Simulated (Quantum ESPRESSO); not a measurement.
Computed results, one entry a study. Some values are withheld and marked by numbers in brackets.

```
! title: BaF2 (Frankdicksonite): modes at Γ and the response to a field
! method: DFT PBE, scalar-relativistic, plane waves, PseudoDojo norm-conserving pseudopotentials
! program: Quantum ESPRESSO 7.5
! settings of one run: cutoff 92 Ry, 8×8×8 k-mesh, fixed occupations, response threshold 1.00e-18, field response on, q point (0, 0, 0)
! notes: These are harmonic frequencies at zero temperature: anharmonic shifts and linewidths and thermal expansion are left out. Spin-orbit coupling is left out, which can matter for the heavy elements here.
! space group after relaxation: Fm-3m
! volume per atom: 20.4 Å³
! gap on the k-mesh: 6.68 eV
! highest optical zone-centre mode (no LO-TO term): 232.7 cm⁻¹
! lowest optical zone-centre mode: 166.3 cm⁻¹
! highest mode moved by the LO-TO term: [1]
! mean high-frequency dielectric constant: 2.32
! largest Born charge in size (third of the trace): 2.57 e
! mean static dielectric constant: 8.75
! imaginary optical modes at the zone centre (no q mesh in this session): none
CELL_PARAMETERS angstrom
-3.13015 0.00000 3.13015
0.00000 3.13015 3.13015
-3.13015 3.13015 0.00000
ATOMIC_POSITIONS crystal
Ba 0.00000 0.00000 0.00000
F 0.75000 0.75000 0.75000
F 0.25000 0.25000 0.25000
```

Fill in the bracketed values.

[1] highest mode moved by the LO-TO term (BaF2 (Frankdicksonite)): 323.0 cm⁻¹. Along the directions run, the highest mode that the macroscopic field moves lies at 323 cm⁻¹.

Wall times in the study that this comes from, which may hold more runs than are used here (PBE, BaF2, 3 atoms), on shared hosts:

| program | run | k-mesh | cutoff | hardware | runs | wall time |
| --- | --- | --- | --- | --- | --- | --- |
| Quantum ESPRESSO's pw.x | SCF | 6×6×6 | 92 Ry | 4 MPI ranks of Arm Neoverse V2 | 1 | 7.8 s |
| Quantum ESPRESSO's pw.x | cell relaxation | 6×6×6 | 110 Ry | 4 MPI ranks of Arm Neoverse V2 | 1 | 48 s |
| Quantum ESPRESSO's pw.x | SCF | 8×8×8 | 92 Ry | 4 MPI ranks of Arm Neoverse V2 | 7 | 17 s to 2.4 min each |
| Quantum ESPRESSO's ph.x | phonons by linear response | 8×8×8 | 92 Ry | 4 MPI ranks of Arm Neoverse V2 | 5 | 7.4 to 7.6 min each |
| Quantum ESPRESSO's dynmat.x | zone-centre modes, IR and Raman | 8×8×8 | 92 Ry | 1 thread of Arm Neoverse V2 | 2 | 0.51 s each |

Each time is that of one step. Some steps read the files of earlier runs, which need not all be listed here.

[Host names and launcher messages were left out of these logs when they were recorded.]

[Logs are printed without paths, hosts, clocks, repeated set-up lines and the standing remarks that a program may print on its own settings, such as how far it seeks lower states.]

[Hosts, paths, dates, database ids (printed as entryN), source tags and the programs' standing remarks are cut or masked in the printed files.]
